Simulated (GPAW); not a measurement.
# A GW run on SnO in GPAW, with inputs changed

What do changed inputs do to GW on SnO?

Calculated with GPAW 26.7.0; LDA and many-body steps on it, plane waves.

## (1) The structure

The cell holds 4 atoms: 2 Sn and 2 O. Its edges and angles: a = 3.799 Å, b = 3.799 Å, c = 13.300 Å, α = 90.0°, β = 90.0°, γ = 90.0°. It derives from SnO. Vacuum lies along c.

Coordinates:

```xyz
4
Lattice="3.7986 0.0000 0.0000 0.0000 3.7986 0.0000 0.0000 0.0000 13.3000" Properties=species:S:1:pos:R:3
Sn    1.8993    0.0000    7.7968
Sn    0.0000    1.8993    5.5032
O     0.0000    0.0000    6.6500
O     1.8993    1.8993    6.6500
```

## (2) Base

This step: GPAW 26.7.0; G0W0 on LDA, plane waves, PAW.

Now the one-shot GW correction: screening in the RPA, then the self-energy of the levels asked for.

Input file run.py:

```python
import json
import numpy as np
from gpaw.mpi import world
from gpaw.response.g0w0 import G0W0

gw = G0W0('full.gpw',
    filename='gw',
    kpts=[0, 5],
    bands=(18, 22),
    ecut=24,
    nbands=51,
    truncation='2D',
    integrate_gamma='sphere',
    q0_correction=True,
    frequencies={'type': 'nonlinear', 'domega0': 0.15, 'omega2': 15.0},
    eta=0.1,
    nblocksmax=True)
gw.calculate()
res = {mode: {k: v for k, v in r.items() if k != 'sigma_eskwn'}
       for mode, r in gw.all_results.items()}

if world.rank == 0:
    with open('result.json', 'w') as f:
        json.dump(res, f, default=lambda x: x.tolist())
```

Started as:

```console
$ mpirun -n 4 gpaw python run.py
```

Numbers of over 12 decimals in the logs are rounded to 6 here.

The log of the run:

```text
Using integrator: PointIntegrator
NonLinearFrequencyDescriptor(from 0.000 to 39.532 eV, 127 points)
Nonperiodic BCs:  [False False  True]
Using integrator: PointIntegrator
NonLinearFrequencyDescriptor(from 0.000 to 39.532 eV, 127 points)
Nonperiodic BCs:  [False False  True]
Applying analytical 2D correction to W:
    Evaluating Gamma point contribution to W on a 11x11x1 grid
  ___  _ _ _
 |   || | | |
 | | || | | |
 |__ ||_____|
 |___|

BZ k-points: Symmetries present (total): 8

  [... matrices ...]
100 k-points: 10 x 10 x 1 Monkhorst-Pack grid + [1/20,1/20,0.000000]
21 k-points in the irreducible part of the Brillouin zone
       k-points in crystal coordinates                weights
   0:     0.00000000    0.00000000    0.00000000          1/100
   1:     0.10000000    0.00000000    0.00000000          4/100
   2:     0.10000000    0.10000000    0.00000000          4/100
   3:     0.20000000    0.00000000    0.00000000          4/100
   4:     0.20000000    0.10000000    0.00000000          8/100
   5:     0.20000000    0.20000000    0.00000000          4/100
   6:     0.30000000    0.00000000    0.00000000          4/100
   7:     0.30000000    0.10000000    0.00000000          8/100
   8:     0.30000000    0.20000000    0.00000000          8/100
   9:     0.30000000    0.30000000    0.00000000          4/100
          ...
  20:     0.50000000    0.50000000    0.00000000          1/100

Distributing spins, k-points and bands (1 x 2 x 4) over 1 process
Number of blocks: 4

Quasi particle states:
k-points (IBZ indices): [0, 5]
Band range: (18, 22)
  [... matrices ...]
Computational parameters:
Plane wave cut-off: 24 eV
Number of bands: 51
Coulomb cutoff: 2D
Broadening: 0.1 eV

fxc modes: GW
Kernel: RPA
Using full-frequency real axis integration
Summing all q:

Calculating screened Coulomb potential
2D Coulomb truncation
NonLinearFrequencyDescriptor(from 0.000 to 39.532 eV, 127 points)
Removing empty qpoint cache files...

Calculating chi0 body with:
    Ground state adapter containing:
    Number of spins: 1
    Number of kpoints: 100
    Number of irreducible kpoints: 21
    Number of completely occupied states: 20
    Number of partially occupied states: 20
    Occupied states memory: 14.0625 M / cpu

    Linear response parametrization:
    q_c: [1.3877787807814457e-17, 1.3877787807814457e-17, 0.0]
    Number of frequency points: 127
    Planewave cutoff: 24.0
    Number of bands: 51
    Number of planewaves: 51
    Broadening (eta): 0.1
    comm.size: 4
    kncomm.size: 1
    blockcomm.size: 4

    Memory estimate of potentially large arrays:
        chi0_wGG: 1.260098 M / cpu
Integrating chi0 body.

Symmetries of q_c:
    Direct symmetries (Uq -> q): 8
    Indirect symmetries (TUq -> q): 8
In total 16 allowed symmetries.

  [... matrices ...]
21 groups of equivalent kpoints. 79.0% reduction.

Integral kind: spectral function
Integrating chi0 head and wings.

Symmetries of q_c:
    Direct symmetries (Uq -> q): 8
    Indirect symmetries (TUq -> q): 8
In total 16 allowed symmetries.

  [... matrices ...]
21 groups of equivalent kpoints. 79.0% reduction.

Integral kind: spectral function wings
515.448967s |

Calculating chi0 body with:
    Ground state adapter containing:
    Number of spins: 1
    Number of kpoints: 100
    Number of irreducible kpoints: 21
    Number of completely occupied states: 20
    Number of partially occupied states: 20
    Occupied states memory: 14.0625 M / cpu

[... the further q-points ...]

Results:
f:      Occupation numbers
eps:     KS-eigenvalues [eV]
vxc:     KS vxc [eV]
exx:     Exact exchange [eV]
sigma:   Self-energies [eV]
dsigma:  Self-energy derivatives
Z:       Renormalization factors
qp:      QP-energies [eV]

k-point 0 (0): (0.000, 0.000, 0.000)                GW
band       f     eps     vxc     exx   sigma  dsigma       Z      qp
                                                                   GW
  18   1.000  -3.645 -20.935 -25.832   4.118  -0.346   0.743  -4.225
  19   1.000  -1.680 -15.946 -18.845   2.214  -0.292   0.774  -2.210
  20   0.000   1.141 -12.401  -7.516  -2.227  -0.212   0.825   3.333
  21   0.000   1.384 -11.308  -7.316  -1.997  -0.205   0.830   3.041

k-point 1 (5): (0.200, 0.200, 0.000)                GW
band       f     eps     vxc     exx   sigma  dsigma       Z      qp
                                                                   GW
  18   1.000  -3.332 -21.344 -26.193   4.056  -0.339   0.747  -3.925
  19   1.000  -1.632 -16.256 -18.947   2.146  -0.285   0.778  -2.057
  20   0.000   2.132 -11.138  -6.590  -2.180  -0.241   0.806   4.040
  21   0.000   2.575 -12.726  -8.091  -2.203  -0.240   0.807   4.537
```

It took 5 min on 4 MPI ranks of Arm Neoverse V1, shared host; peak memory 3.9 GiB; 20 min of CPU time.

This step gave:

* G0W0 gap on the points computed: 5.098 eV
* least direct G0W0 gap on the computed points: 5.250 eV
* Z at the valence top: 0.7784
* Z at the conduction bottom: 0.8301
* starting gap on the mesh: 2.773 eV
* k of the valence top: 0.2, 0.2, 0
* k of the conduction bottom: 0, 0, 0

The gap on the mesh goes from 2.77 eV to 5.10 eV, a correction of +2.32 eV.

## (3) Bands and relbands together

Changes to run.py since step 2:

```diff
@@ -9,4 +9,4 @@
     bands=(18, 22),
-    ecut=24,
-    nbands=51,
+    ecut=32,
+    nbands=78,
     truncation='2D',
@@ -16,3 +16,4 @@
     eta=0.1,
-    nblocksmax=True)
+    nblocksmax=True,
+    relbands=(-1, 1))
 gw.calculate()
```

Started as:

```console
$ mpirun -n 4 gpaw python run.py
```

The log of the run:

```text
Using integrator: PointIntegrator
NonLinearFrequencyDescriptor(from 0.000 to 48.321 eV, 139 points)
Nonperiodic BCs:  [False False  True]
Using integrator: PointIntegrator
NonLinearFrequencyDescriptor(from 0.000 to 48.321 eV, 139 points)
Nonperiodic BCs:  [False False  True]

--- the script ended with ---
ValueError: Use bands or relbands!
```

It took 13 s on 4 MPI ranks; peak memory 0.81 GiB.

The run stopped with an error after 13 s.

The program's words: ValueError: Use bands or relbands!

The fault put into this input: bands and relbands together.

## (4) The runs together

Times are wall times on 4 MPI ranks of Arm Neoverse V1, shared host, good to a factor of about two.

| run | mesh | bands | screening cutoff (eV) | DFT gap (eV) | gap on the mesh (eV) | direct (eV) | time |
| --- | --- | --- | --- | --- | --- | --- | --- |
| base | 10×10×1 | 51 | 24 | 2.773 | 5.098 | 5.250 | 5 min |

## (5) Results

```
base         : 5.098 eV
known limits : not at the basis limit; no spin-orbit coupling
```

**Reading.** Bands and cutoff are finite, so the gap is not at the basis limit. The miss can reach some tenths of an eV and take either sign; the mesh is an error of its own. These stock PAW sets were not made for GW. In the G0W0 run levels were corrected at 2 k points alone, so a gap called «on the mesh» is the least over those, and an edge elsewhere would be missed. Mesh or cutoff lie under what a gap needs, so these runs test behaviour and cost; their gaps are not to be quoted. The many-body steps are scalar-relativistic: spin-orbit coupling is not in them.

[Paths, hosts, dates, memory and timing lines, banners, echoed tables and standing remarks are left out of the program output.]

[Logs are printed without paths, hosts, clocks, repeated set-up lines and the standing remarks that a program may print on its own settings, such as how far it seeks lower states.]

[Runs of the session that timed out or met a known fault of the program may be left out.]

[Hosts, paths, dates, database ids (printed as entryN), source tags and the programs' standing remarks are cut or masked in the printed files.]
